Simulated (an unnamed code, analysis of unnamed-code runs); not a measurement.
# LiF (Fm-3m): V_Li, q = −1, part 2 of 2

How does the lattice of LiF (Fm-3m) respond to V_Li at charge −1, and which states lie at the filling edge? The model is a cell of 64 host atoms with 1 Li taken out.

unnamed code; plane-wave PAW DFT, r2SCAN; relaxation and single points of a defect supercell at fixed charge in a uniform background.

So far: Set-up; Geometry, r2SCAN.

**3. Single point on the relaxed structure**

Level of this step: plane-wave PAW DFT, r2SCAN; single point of a charged defect supercell on the structure relaxed with r2SCAN (unnamed code).

This run also reports how far each state near the gap is spread.

Contents of qm1.point/input.yaml:

```yaml
crystal:
  checkpoint: "../qm1.relax_smeared.run"
  host: checkpoint
total_charge: -1
basis:
  ecutwfc: 500
  xc_grid: 2
hamiltonian:
  xc: r2scan
kpoints:
  mp_grid: { grid: [1, 1, 1] }
scf:
  occupations: { method: fermi_dirac, width: 0.01 }
  max_iter: 60
output:
  forces: true
  eigenvalues: true
  charged_corrections:
    epsilon: 2.09
    static_epsilon: 9.0
    defect_position: [0.5, 0.5, 0.5]
  eigenstates: { localisation: true }
  populations: true
  band_densities: [{ bands: [v1, v1] }, { bands: [c1, c1] }]
  write_density: true
  write_potential: true
  volumetric_format: npy
checkpoint:
  read: "../qm1.relax_smeared.run"
  write: "../qm1.point.run"
  compress: false
  write_wavefunctions: false
  write_every: 100000
```

Run with:

```
> dft run input.yaml --threads 4 --pin off --max-ram 14131MiB --backend cpu --events-out ev --progress --plain --runs-dir out
```

Numbers of over 12 decimals in the logs are rounded to 6 here.

Output:

```text
[...]
crystal.checkpoint: the structure is that of <dir>, a `relax` run, at its step 5: its result, under r2scan at a charge of -1 e; 63 atoms read, 0 with a starting moment; crystal.structure_sha256 for this input is
[...]
Crystal: 63 atoms, lattice volume = 508.030 Å³
Basis set: ecut = 500 eV, 12965 PW (Γ), exchange–correlation on 120×120×120 points (8 copies of the dense FFT grid, shifted against one another)
Bands: 222, of which v1, the nominal top of the filled ones, is band 159 counted from 1 (158 counted from 0)
Symmetry: 1 space group operations
[...]
k-points: 1
[...]
SCF iter   1: F=—  HF=-32373.382803 eV  |F-HF|=—  |Δ(HF+E_count)|=         —  Δρ=5.63e-7  dr2=6.40e-10  dr2_τ=9.04e-11  ethr=1.00e-12  ⟨swp⟩=3.0  Hψ=527  notcnv=0
[...]
SCF iter   2: F=-32373.382803 eV  HF=-32373.382803 eV  |F-HF|=1.82e-10  |Δ(HF+E_count)|=  2.55e-10  Δρ=3.04e-7  dr2=2.08e-10  dr2_τ=3.04e-11  ethr=1.00e-12  ⟨swp⟩=5.0  Hψ=753  notcnv=0
SCF 1 converged in 2 iterations: F = -32373.382803 eV  dr2 = 2.08e-10
[...]
SCF converged after 2 iterations
Free energy (F): -32373.382803 eV
[...]
Internal energy: -32373.382803 eV  (E = F + TS)
E sigma→0 (E₀):  -32373.382803 eV
Fermi energy:    5.677570 eV
[...]
--- Forces (eV/Å), atoms counted from 1 ---
  atom   1  Li     0.00000802    -0.00001856    -0.00011554
  atom   2  Li     0.00000661     0.00077130    -0.00009842
  [... 16 atoms left out ...]
  atom  19  Li    -0.00007626    -0.00004981    -0.00036962
  [... 8 atoms left out ...]
  atom  28  Li    -0.00024774     0.00027169    -0.00009855
  [... 2 atoms left out ...]
  atom  31  F     -0.00201050     0.00060777    -0.00036461
  [... 14 atoms left out ...]
  atom  46  F      0.00019517    -0.00168020    -0.00029989
  [... 3 atoms left out ...]
  atom  50  Li    -0.00042964     0.00095749    -0.00093872
  [... 2 atoms left out ...]
  atom  53  F     -0.00024342     0.00000624    -0.00191485
  [... 3 atoms left out ...]
  atom  57  Li    -0.00042882     0.00017878    -0.00007684
  [... 2 atoms left out ...]
  atom  60  F      0.00015066     0.00037234     0.00166540
  atom  61  F     -0.00041819     0.00169819     0.00066994
  atom  62  F      0.00195251     0.00013005     0.00012049
  [... 1 atom left out ...]
  max |Σ_I F_I| component: 7.79e-3 eV/Å
--- Charged-cell corrections in eV (Makov–Payne, q = -1.000 e, ε = 2.090 of the electrons, 9.000 with the ions) ---
[...]
E_corr1          = +1.224947  (monopole, q²α_M/2εL)
  F Makov-Payne    = n/a  (the rows are of the electrons' constant alone; dft place-levels tells what screens the charge)
[...]
--- Band table (eV) ---
[...]
--- Löwdin populations: 63 sites ---
  site symbol       q [e]
     0     Li      2.2097
     1     Li      2.2080
  [... 16 atoms left out ...]
    18     Li      2.2065
  [... 8 atoms left out ...]
    27     Li      2.2065
  [... 2 atoms left out ...]
    30      F      7.7518
  [... 14 atoms left out ...]
    45      F      7.7518
  [... 3 atoms left out ...]
    49     Li      2.2065
  [... 2 atoms left out ...]
    52      F      7.7518
  [... 3 atoms left out ...]
    56     Li      2.2065
  [... 2 atoms left out ...]
    59      F      7.7518
    60      F      7.7518
    61      F      7.7518
  [... 1 atom left out ...]
  spilling = 0.005309 (of n_electrons = 318.000000)
--- Band densities, each state counted as filled ---
  window                                       electrons  max residual (eV)  cut levels
  bands: [v1, v1]                               2.000000             2.8e-9           1
  bands: [c1, c1]                               2.000000             5.2e-6           0
```

Wall time 3.9 s (4 threads of Arm Neoverse V2, shared host); peak memory 0.79 GiB.

States next to the filling edge at the first k-point, on the run's own zero (eigenstates.tsv). The participation number counts the atoms that a state is spread over, of 63; bands count from 0.

| spin | band | energy (eV) | occupation | participation | largest share on | share |
| --- | --- | --- | --- | --- | --- | --- |
| both | 153 | 0.373 | 2.00 | 8.9 | F21 | 0.13 |
| both | 154 | 0.539 | 2.00 | 23.7 | F61 | 0.10 |
| both | 155 | 0.539 | 2.00 | 23.8 | F31 | 0.09 |
| both | 156 | 0.539 | 2.00 | 24.6 | F53 | 0.09 |
| both | 157 | 0.594 | 2.00 | 7.2 | F46 | 0.23 |
| both | 158 | 0.594 | 2.00 | 7.2 | F62 | 0.22 |
| both | 159 | 10.754 | 0.00 | 62.8 | F31 | 0.02 |
| both | 160 | 12.407 | 0.00 | 45.8 | F8 | 0.03 |
| both | 161 | 12.579 | 0.00 | 54.8 | Li1 | 0.03 |
| both | 162 | 12.579 | 0.00 | 53.0 | Li1 | 0.03 |
| both | 163 | 12.579 | 0.00 | 48.5 | F5 | 0.03 |

Under r2SCAN at the zone centre alone, the highest filled state is spread over 7 of 63 atoms, and the lowest empty one, 10.16 eV above it, is spread over 63 of 63 atoms.

Valence electrons by atom (Löwdin), nearest atoms first, with the excess over far atoms of the same element, which can also hold differences between inequivalent host sites (the log counts sites from 0):

| atom | distance from the centre (Å) | electrons | excess |
| --- | --- | --- | --- |
| F61 | 2.10 | 7.752 | 0.008 |
| F31 | 2.10 | 7.752 | 0.008 |
| F53 | 2.10 | 7.752 | 0.008 |
| F60 | 2.10 | 7.752 | 0.008 |
| F62 | 2.10 | 7.752 | 0.008 |
| F46 | 2.11 | 7.752 | 0.008 |
| Li28 | 2.73 | 2.206 | -0.002 |
| Li50 | 2.73 | 2.206 | -0.002 |

Smooth density of the highest filled band in the ac plane at fractional y = 0.500, through the centre, with atoms of Li and F within 0.45 Å of it.

Ten steps, logarithmic in the rise over the least value, from '_' (-0.01 Å⁻³) to '@' (0.62 Å⁻³), each cell a mean:
```
......::======--::..........::======--::....
......::::..::::..::::::::....::::::::......
::::..............::==++--::..............::
==::............::==##%%++::............::--
**--..............--##@@++::............::==
**::..............--%%@@**::............::==
++--............::--**##++::............::==
::::............::::====--::..............::
....::::::::::::::..::::::..::::::::::::....
....::==**==**==::........::--++**++++--::..
....--**@@@@@@**--::..__..::==##@@@@%%++::..
....--++%%##%%++--........::==**%%####==::..
....::--==::==--::....::....::------==::::..
::....::::..::::..::----::::::::....::....::
==::............::--++**==::............::--
**--............::==%%@@**::............::==
++::..............::##@@==::..............==
++--............::==%%@@**::............::==
--::............::--++**==::............::::
::................::----::::................
......::--::--::............::--::--::::....
....::--++++**==::..........::++****==::....
```
Columns run along a (8.0 Å), rows up along c (8.0 Å). Atoms in or near the plane, at fractional coordinates: Li at (0.00, 0.00), Li at (0.26, 0.26), F at (0.00, 0.25), F at (0.25, 0.00), Li at (0.00, 0.50), Li at (0.26, 0.74), F at (0.00, 0.75), F at (0.24, 0.50), Li at (0.50, 0.00), Li at (0.74, 0.26), F at (0.50, 0.24), F at (0.75, 0.00), Li at (0.74, 0.74), F at (0.50, 0.76) and more.

Smooth density of the lowest empty band in the ac plane at fractional y = 0.500, through the centre, with atoms of Li and F within 0.45 Å of it.

Values in units of 1e-2 Å⁻³, 12 rows by 16 columns, each cell a mean:
```
0.4 0.3 0.2 0.6 1.0 0.1 0.3 0.2 0.3 0.3 0.2 0.5 1.1 0.2 0.3 0.3
0.1 0.3 0.5 0.3 0.2 0.4 0.3 0.1 0.1 0.2 0.4 0.3 0.2 0.4 0.4 0.2
2.3 0.2 0.3 0.3 0.6 0.2 0.1 1.2 2.2 0.2 0.2 0.4 0.5 0.3 0.2 1.2
0.9 0.2 0.3 0.3 0.5 0.2 0.2 0.4 0.8 0.2 0.3 0.3 0.4 0.3 0.2 0.5
0.2 0.3 0.3 0.2 0.1 0.3 0.6 0.5 0.5 0.6 0.5 0.2 0.1 0.3 0.4 0.2
0.6 0.2 0.1 1.2 1.9 0.2 0.6 0.9 0.9 0.7 0.3 0.8 2.2 0.3 0.2 0.3
0.3 0.2 0.1 0.6 0.9 0.2 0.6 0.8 0.8 0.7 0.3 0.4 1.1 0.2 0.2 0.2
0.1 0.3 0.4 0.2 0.1 0.4 0.5 0.4 0.3 0.4 0.5 0.2 0.1 0.3 0.4 0.2
1.9 0.2 0.3 0.3 0.8 0.2 0.1 0.9 1.8 0.2 0.2 0.5 0.6 0.3 0.2 1.0
1.2 0.2 0.4 0.3 0.3 0.3 0.2 0.6 1.2 0.2 0.3 0.3 0.3 0.4 0.2 0.6
0.2 0.4 0.4 0.2 0.2 0.3 0.4 0.2 0.1 0.3 0.4 0.2 0.2 0.3 0.4 0.2
0.6 0.2 0.1 1.3 2.0 0.2 0.2 0.3 0.6 0.2 0.1 0.9 2.2 0.3 0.2 0.4
```
Columns run along a (8.0 Å), rows up along c (8.0 Å). Atoms in or near the plane, at fractional coordinates: Li at (0.00, 0.00), Li at (0.26, 0.26), F at (0.00, 0.25), F at (0.25, 0.00), Li at (0.00, 0.50), Li at (0.26, 0.74), F at (0.00, 0.75), F at (0.24, 0.50), Li at (0.50, 0.00), Li at (0.74, 0.26), F at (0.50, 0.24), F at (0.75, 0.00), Li at (0.74, 0.74), F at (0.50, 0.76) and more.

Valence density in the ac plane at fractional y = 0.500, through the centre, with atoms of Li and F within 0.45 Å of it. It is the smooth field of the valence electrons, not physical close to the nuclei.

Ten even steps from '_' (0 e/Å³) to '@' (12 e/Å³), each cell a mean:
```
--______::**==..____..--______::**++..____..
__________....__________________....________
____________________________________________
..__________________::::..________________..
##--______::::____..**%%--______--..____..++
@@--______++==____..++%%--____..**--____..**
--..______....______..::________..________::
____________________________________________
____________________________________________
..______::==::__________________----..______
++..__..++@@++________________::%%%%::____--
--______--**--________________..++**::____..
__________..____________________....________
____________________________________________
..________________________________________..
**::______==--______--++::____..==::____..==
@@--______====____..**@@==____..++::____..**
--..________________--++::________________::
______________________..____________________
____________________________________________
..______..--::________..______..--::________
++..____--@@**..____--++..____--@@##..____--
```
Columns run along a (8.0 Å), rows up along c (8.0 Å). Atoms in or near the plane, at fractional coordinates: Li at (0.00, 0.00), Li at (0.26, 0.26), F at (0.00, 0.25), F at (0.25, 0.00), Li at (0.00, 0.50), Li at (0.26, 0.74), F at (0.00, 0.75), F at (0.24, 0.50), Li at (0.50, 0.00), Li at (0.74, 0.26), F at (0.50, 0.24), F at (0.75, 0.00), Li at (0.74, 0.74), F at (0.50, 0.76) and more.

From the caveats of place-levels on the r2SCAN run of this state at the zone centre alone, each cut to its opening words:

- charge −1: it parts from the run at its places by a charge that spreads by about 2.6 Å along one vector (1.4 Å or more is wide), by its potential at epsilon 2.09, taken [...]
- charge −1: its only k-point is the zone centre, where a defect's energies can be off by tenths of an eV or more

**4. Results**

```yaml
charge: −1
total_moment: none, the run has no spin polarisation
energy_gained_in_the_first_finished_relaxation_of_this_state_as_set_up: 1.19 eV, from the randomly displaced start
largest_displacement_from_the_ideal_sites: 0.11 Å
atoms_nearest_to_the_centre: F 2.10, F 2.10, F 2.10, F 2.10, F 2.10, F 2.11 Å
highest_filled_state_at_the_first_k_point: spread over 7 of 63 atoms
lowest_empty_state_at_the_first_k_point: 10.16 eV above it, spread over 63 of 63 atoms
```

**Reading.** At charge −1 the cell relaxes by 1.19 eV from its start (a figure that depends in part on that start) in its first finished relaxation; after the last one (r2SCAN) atoms stand up to 0.11 Å from the ideal sites; at the first k-point the highest filled state is spread over 7 of 63 atoms and the lowest empty one lies 10.16 eV above it. place-levels (r2SCAN) holds charge −1 at 0 μB, and puts (0/−1) at 0.32 eV above the valence top, with a gap of 10.33 eV. The energy fell by 1.194 eV from the randomly displaced start; against the sites as typed, F61 ends farthest off, by 0.11 Å, once the mean shift is taken out. Against a neutral run at the same places, place-levels reads the difference in charge as wide (2.63 Å where it is widest against the cell, wide from 1.38 Å); the carrier so read can be that of either run. Keep in mind: sampling at the zone centre alone can move energies of charged and open-shell states by tenths of an eV or more in cells of this size; the images are only 8.0 Å apart; r2SCAN makes the gap too small and tends to spread out bound carriers.

[Logs are printed without paths, hosts, clocks, repeated set-up lines and the standing remarks that a program may print on its own settings, such as how far it seeks lower states.]

[Hosts, paths, dates, database ids (printed as entryN), source tags and the programs' standing remarks are cut or masked in the printed files.]

[A defect's name tells the site on which it was built; relaxed atoms can leave that site.]

[For some hosts the program warned that the k-mesh of the response run may be too coarse for force constants and the static dielectric constant; such warnings are not shown here.]
